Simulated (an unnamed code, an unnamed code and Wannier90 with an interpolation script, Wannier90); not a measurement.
# G0W0 band structure of Germanium (Fd-3m, 2 atoms a cell)

Aim: the G0W0 bands of Germanium (Fd-3m, 2 atoms a cell) along the symmetry lines, with the gap off the mesh.

Program: the unnamed code. Level of theory: r2SCAN, Wannier functions and G0W0, plane waves, PAW. Results are calculated unless marked as measured.

**The experiments to reproduce.**

- Gap 0.666 eV: indirect gap (L6c-Gamma8v), PL peak corrected for 27 meV phonon; photoluminescence; 293 K; bulk crystal (Ge reference substrate) (“Electronic and optical properties of SixGe1-x-ySny alloys lattice-matched to Ge”, 2021, arxiv:2109.02782).

- Gap 0.79 ± 0.02 eV: direct gap from Tauc plot; diffuse reflectance, Kubelka-Munk Tauc analysis; powder (commercial 99.999% powder) (“Properties of the exotic metastable ST12 germanium allotrope”, 2017, pmc:5216117).

- Gap 0.66 ± 0.02 eV: indirect fundamental gap from Tauc plot; diffuse reflectance, Kubelka-Munk Tauc analysis; powder (commercial 99.999% powder) (“Properties of the exotic metastable ST12 germanium allotrope”, 2017, pmc:5216117).

- Gap 0.744 eV: fundamental band gap, quoted from earlier experiments; bulk crystal (quoted in “Resonant Inelastic X-Ray Scattering at the K Edge of Ge”, 2003, arxiv:cond-mat/0311008).

- Gap 0.807 eV: direct gap E0 (Gamma7c-Gamma8v); photoreflectance; 300 K; bulk crystal (Ge reference) (“Electronic and optical properties of SixGe1-x-ySny alloys lattice-matched to Ge”, 2021, arxiv:2109.02782).

This is a selection; 1 further report is not listed.

### 1. The starting structure

It takes space group Fd-3m (No. 227, cubic). Conventional cell: a = 5.658 Å, b = 5.658 Å, c = 5.658 Å, α = 90.00°, β = 90.00°, γ = 90.00°. Nearest to Ge lie 4 Ge at 2.45 Å.

The cell and positions come from the Crystallography Open Database and are kept as given unless a step says otherwise. The default PAW set here is soft_2. Its files were made with PBE.

### 2. r2SCAN bands

The cheap functional maps the bands first; the places of the edges decide which points the dearer methods must see.

This step: DFT, r2SCAN, plane waves, PAW.

input.yaml

```yaml
crystal:
  lattice:
    - [0.0, 2.82891, 2.82891]
    - [2.82891, 0.0, 2.82891]
    - [2.82891, 2.82891, 0.0]
  atoms:
    - { symbol: Ge, position: [0.5, 0.5, 0.5] }
    - { symbol: Ge, position: [0.75, 0.75, 0.75] }
kpoints:
  mp_grid: { grid: [8, 8, 8] }
  band_path:
    path:
      - [[0.0, 0.0, 0.0], [0.5, 0.0, 0.5], [0.625, 0.25, 0.625]]
      - [[0.375, 0.375, 0.75], [0.0, 0.0, 0.0], [0.5, 0.5, 0.5], [0.5, 0.25, 0.75], [0.5, 0.0, 0.5]]
    npoints: 10
hamiltonian:
  xc: r2scan
scf:
  occupations: { method: fermi_dirac, width: 0.02 }
  n_extra_bands: 30
output:
  eigenvalues: true
  fatbands: true
  write_density: true
  write_potential: true
  elf: true
  volumetric_format: npy
```

Launch:

```bash
$ dft run input.yaml --threads 12 --pin off --max-ram 22118MiB --backend cpu --events-out ev --progress --plain --runs-dir out
```

Numbers of over 12 decimals in the logs are rounded to 6 here.

What it wrote:

```text
scf.n_extra_bands = 30 over 14 filled bands (N_el = 28.0): the run solves 44 bands
Engine: dft, aarch64-unknown-linux-gnu
Pseudopotentials: kind: paw
Pseudopotential: Ge, paw, valence charge 14, recommended cutoff 500 eV (meta_gga), Ge.paw
Functional definition: r2SCAN
  parameter k0 = 0.174
  parameter k1 = 0.065
  parameter a1 = 4.9479
  exchange = r2scan_x(k0 = k0, k1 = k1, a1 = a1)
  correlation = r2scan_c
Crystal: 2 atoms, lattice volume = 45.278 Å³
Basis set: ecut = 500 eV, 1139 PW (Γ), exchange–correlation on 120×120×120 points (64 copies of the dense FFT grid, shifted against one another)
Bands: 44, of which v1, the nominal top of the filled ones, is band 14 counted from 1 (13 counted from 0)
Symmetry: 48 space group operations
Space group: Fd-3m (ITA 227), of the structure as read, at distance tolerance 3.6e-5 Å
k-points: 29 of 512
Non-local potential: Ge, projectors of the file, l = 0: 2, l = 1: 2, l = 2: 3, l = 3: 1
PAW form: soft (Blöchl's): semilocal exchange-correlation on the pseudo side does not see the compensation charge
PAW frozen core: Ge, regenerated for the run's functional (the file was generated under x = pbe(κ = 0.804, μ = 0.219515), c = pbe(β = 0.066725))
PAW one-centre angular grid: Ge, 590 points (default); XC on 160 Gauss nodes
Initial density: superposition of atomic densities (neutral atoms: chi_scale 0, normalization atom), corrected by the library's trained network
Initial wavefunctions: pseudopotential atomic-orbital guess
Functional: x = r2scan, c = r2scan; τ floored in thin density (d = 2e-4 eV/Å³)
SCF iter   1: F=—  HF=-8605.794397 eV  |F-HF|=—  |Δ(HF+E_count)|=         —  Δρ=6.26e-3  dr2=5.49e-3  dr2_τ=4.61e-3  ethr=1.77e-3  ⟨swp⟩=7.0  Hψ=5091  notcnv=0  defer=478
preconditioner: auto → none  [insulator: Δε(μ)=0.391 eV  Ē_g=42.452 eV  σ=0.020 eV  W_gap=1.00  n_scr=14 (ndim 8)  ℏωp=29.2 eV  f_vac=0.075  D(μ)=0.00/eV (n_scr^D=0)  ε∞_Penn≈1.5]
SCF iter   2: F=—  HF=-8605.804332 eV  |F-HF|=—  |Δ(HF+E_count)|=   9.93e-3  Δρ=1.49e-3  dr2=4.37e-4  dr2_τ=2.01e-5  ethr=1.96e-5  ⟨swp⟩=2.0  Hψ=2078  notcnv=0  defer=706
SCF iter   3: F=—  HF=-8605.804421 eV  |F-HF|=—  |Δ(HF+E_count)|=   8.88e-5  Δρ=1.01e-3  dr2=1.34e-4  dr2_τ=1.77e-6  ethr=1.56e-6  ⟨swp⟩=2.0  Hψ=864  notcnv=0  defer=706
SCF iter   4: F=—  HF=-8605.804476 eV  |F-HF|=—  |Δ(HF+E_count)|=   5.54e-5  Δρ=2.17e-5  dr2=1.25e-7  dr2_τ=1.31e-8  ethr=4.77e-7  ⟨swp⟩=2.1  Hψ=663  notcnv=0  defer=706
SCF iter   5: F=—  HF=-8605.804477 eV  |F-HF|=—  |Δ(HF+E_count)|=   9.86e-7  Δρ=5.01e-6  dr2=4.17e-9  dr2_τ=2.31e-10  ethr=4.47e-10  ⟨swp⟩=2.0  Hψ=977  notcnv=0  defer=706
SCF iter   6: F=-8605.804477 eV  HF=-8605.804477 eV  |F-HF|=4.95e-10  |Δ(HF+E_count)|=   8.98e-9  Δρ=8.43e-7  dr2=1.15e-10  dr2_τ=3.01e-11  ethr=1.49e-11  ⟨swp⟩=7.9  Hψ=7337  notcnv=0
SCF 1 converged in 6 iterations: F = -8605.804477 eV  dr2 = 1.15e-10
[...]
NSCF: frozen V_eff on 62 k-points
SCF converged after 6 iterations
Free energy (F): -8605.804477 eV
Harris-Foulkes:  -8605.804477 eV  (|F-HF|=4.95e-10)
Internal energy: -8605.804477 eV  (E = F + TS)
E sigma→0 (E₀):  -8605.804477 eV
Entropy (-TS):   -0.000000 eV (-0.000 meV/atom)
Fermi energy:    8.603863 eV
--- Per-component energies (eV) ---
  E_band       = -317.643817
  E_kinetic    = 222.236882
  E_local      = -4944.198769  (includes V_loc(G=0)·N_el)
  E_nonlocal   = 840.136709
  E_hartree    = 2172.008325
  E_xc         = -138.311993
  E_vxc        = -135.959997  (∫ρ·V_xc dr)
  E_paw        = -4068.369431  (= ΣΔE_a)
  E_vpaw       = -651.503409  (= ΣTr[D̂ρ^β])
  E_aug_tail   = 0.000039  (compensation charges beyond the density's cutoff)
  E_vtau       = 7.627640  (kinetic-family band-sum trace: ∫τ·v_τ [+ j·A + Jᵃ·Aᵃ] dr)
  E_ewald      = -2687.134708
  E_core_change = -2.171532  (= ΣΔE_core)
  E_smearing   = -0.000000  (= −TS)
  E_closure    = -0.000000  (closes the sum)
  Σ components = -8605.804477   (vs F -8605.804477, Δ=0.00e0)
--- Band table (eV; the first three rows and the last of 29) ---
  k-point 0: bands = [... 10 lower, -4.9196, 8.3797, 8.3797, 8.3797, 8.8236, 11.1056, 11.1056, 11.1056, ... 26 higher]
  k-point 1: bands = [... 10 lower, -4.7198, 6.0476, 8.0281, 8.0281, 9.7127, 11.5774, 11.5774, 12.1754, ... 26 higher]
  k-point 2: bands = [... 10 lower, -4.1399, 3.5514, 7.4507, 7.4507, 9.3379, 12.2495, 12.2495, 14.4897, ... 26 higher]
  k-point 28: bands = [... 10 lower, -0.7278, -0.7278, 4.3263, 4.3263, 13.0817, 13.0817, 13.4439, 13.4439, ... 26 higher]
```

Elapsed: 1.5 s, on 12 threads of Arm Neoverse V2, shared host; peak memory 0.52 GiB.

The column dr2 measures how far the density is from self-consistency, as an energy; F and HF (Harris–Foulkes) agree once it is small.

Numbers from this step:

```yaml
filled_bands: 14
gap: 0.4439 eV
valence_top_at: Γ
conduction_bottom_at: Γ
least_direct_gap: 0.4439 eV
```

The gap is direct, at Γ.

Valence density in the ac plane of a cell with a along [110], b along [-110] and c along [001] of the cube at fractional y = 0.000, with atoms of Ge within 0.2 Å of it. It is the smooth field of the valence electrons, not physical close to the nuclei.

Values in e/Å³, 8 rows by 16 columns, each cell a mean:
```
10  1  0  0  0  0  0  6 10  1  0  0  0  0  0  6
 0  0  0  0  0  0  0  0  0  0  0  0  0  0  0  0
 0  0  0  0  0  0  0  0  0  0  0  0  0  0  0  0
 0  0  0  0  0  0  0  0  0  0  0  0  0  0  0  0
 0  0  0  0  1  0  0  0  0  0  0  0  1  0  0  0
 0  0  1 10 19  1  0  0  0  0  1 10 19  1  0  0
 1  0  1  6 11  1  0  0  1  0  1  6 11  1  0  0
19  1  0  0  0  0  1 11 19  1  0  0  0  0  1 11
```
Columns run along a (8.0 Å), rows up along c (5.7 Å), edges of the conventional cell, whose origin can differ from the input's. Atoms in or near the plane, at fractional coordinates: Ge at (0.00, 0.00), Ge at (0.50, 0.00), Ge at (0.25, 0.25), Ge at (0.75, 0.25).

ELF in the ac plane of a cell with a along [110], b along [-110] and c along [001] of the cube at fractional y = 0.000, with atoms of Ge within 0.2 Å of it. It is the smooth field of the valence electrons, not physical close to the nuclei.

Values, 8 rows by 16 columns, each cell a mean:
```
0.15 0.32 0.39 0.22 0.17 0.34 0.36 0.20 0.15 0.32 0.39 0.22 0.17 0.34 0.36 0.20
0.41 0.34 0.16 0.03 0.02 0.11 0.29 0.39 0.41 0.34 0.16 0.03 0.02 0.11 0.29 0.39
0.14 0.08 0.03 0.02 0.02 0.03 0.06 0.12 0.14 0.08 0.03 0.02 0.02 0.03 0.06 0.12
0.02 0.03 0.09 0.19 0.21 0.13 0.04 0.02 0.02 0.03 0.09 0.19 0.21 0.13 0.04 0.02
0.04 0.15 0.34 0.40 0.39 0.36 0.22 0.06 0.04 0.15 0.34 0.40 0.39 0.36 0.22 0.06
0.26 0.43 0.37 0.13 0.08 0.29 0.44 0.31 0.26 0.43 0.37 0.13 0.08 0.29 0.44 0.31
0.43 0.64 0.56 0.22 0.16 0.44 0.68 0.49 0.43 0.64 0.56 0.22 0.16 0.44 0.68 0.49
0.10 0.36 0.65 0.51 0.46 0.65 0.49 0.14 0.10 0.36 0.65 0.51 0.46 0.65 0.49 0.14
```
Columns run along a (8.0 Å), rows up along c (5.7 Å), edges of the conventional cell, whose origin can differ from the input's. Atoms in or near the plane, at fractional coordinates: Ge at (0.00, 0.00), Ge at (0.50, 0.00), Ge at (0.25, 0.25), Ge at (0.75, 0.25).

### 3. Overlaps and projections on 16×16×16

This step: overlaps and projections of r2SCAN states for Wannier90, plane waves, PAW.

input.yaml, the sections that differ from step 2:

```yaml
kpoints:
  mp_grid: { grid: [8, 8, 8] }
scf:
  occupations: { method: fixed }
  n_extra_bands: 30
output:
  wannier:
    kmesh: [16, 16, 16]
    projections: [{ species: Ge, l: s, shell: 4 }, { species: Ge, l: p, shell: 4 }]
    minimise: false
    seedname: w
    disentanglement: { window: [-5.07, 19.51], frozen_window: [-5.07, 11.02] }
# crystal, hamiltonian: as in step 2
```

What it wrote:

```text
[...]
Crystal: 2 atoms, lattice volume = 45.278 Å³
Basis set: ecut = 500 eV, 1139 PW (Γ), exchange–correlation on 120×120×120 points (64 copies of the dense FFT grid, shifted against one another)
Bands: 44, of which v1, the nominal top of the filled ones, is band 14 counted from 1 (13 counted from 0)
Symmetry: 48 space group operations
[...]
k-points: 29 of 512
[...]
--- Band table (eV; the first three rows and the last of 29) ---
  k-point 0: bands = [... 10 lower, -4.9196, 8.3797, 8.3797, 8.3797, 8.8236, 11.1056, 11.1056, 11.1056, ... 26 higher]
  k-point 1: bands = [... 10 lower, -4.7198, 6.0476, 8.0281, 8.0281, 9.7127, 11.5774, 11.5774, 12.1754, ... 26 higher]
  k-point 2: bands = [... 10 lower, -4.1399, 3.5514, 7.4507, 7.4507, 9.3378, 12.2495, 12.2495, 14.4897, ... 26 higher]
  k-point 28: bands = [... 10 lower, -0.7279, -0.7279, 4.3263, 4.3263, 13.0817, 13.0817, 13.4439, 13.4439, ... 26 higher]
[key lines of the parts left out:]
SCF converged after 6 iterations
Free energy (F): -8605.804477 eV
Fermi energy:    8.379685 eV
```

Wall time 16 s (12 threads); peak memory 4.2 GiB; 82 s of CPU time.

(Continued in part 2 of 3.)

[Paths, hosts, dates, memory and timing lines, banners, echoed tables and standing remarks are left out of the program output.]

[Logs are printed without paths, hosts, clocks, repeated set-up lines and the standing remarks that a program may print on its own settings, such as how far it seeks lower states.]

[Runs of the session that timed out or met a known fault of the program may be left out.]

[Hosts, paths, dates, database ids (printed as entryN), source tags and the programs' standing remarks are cut or masked in the printed files.]
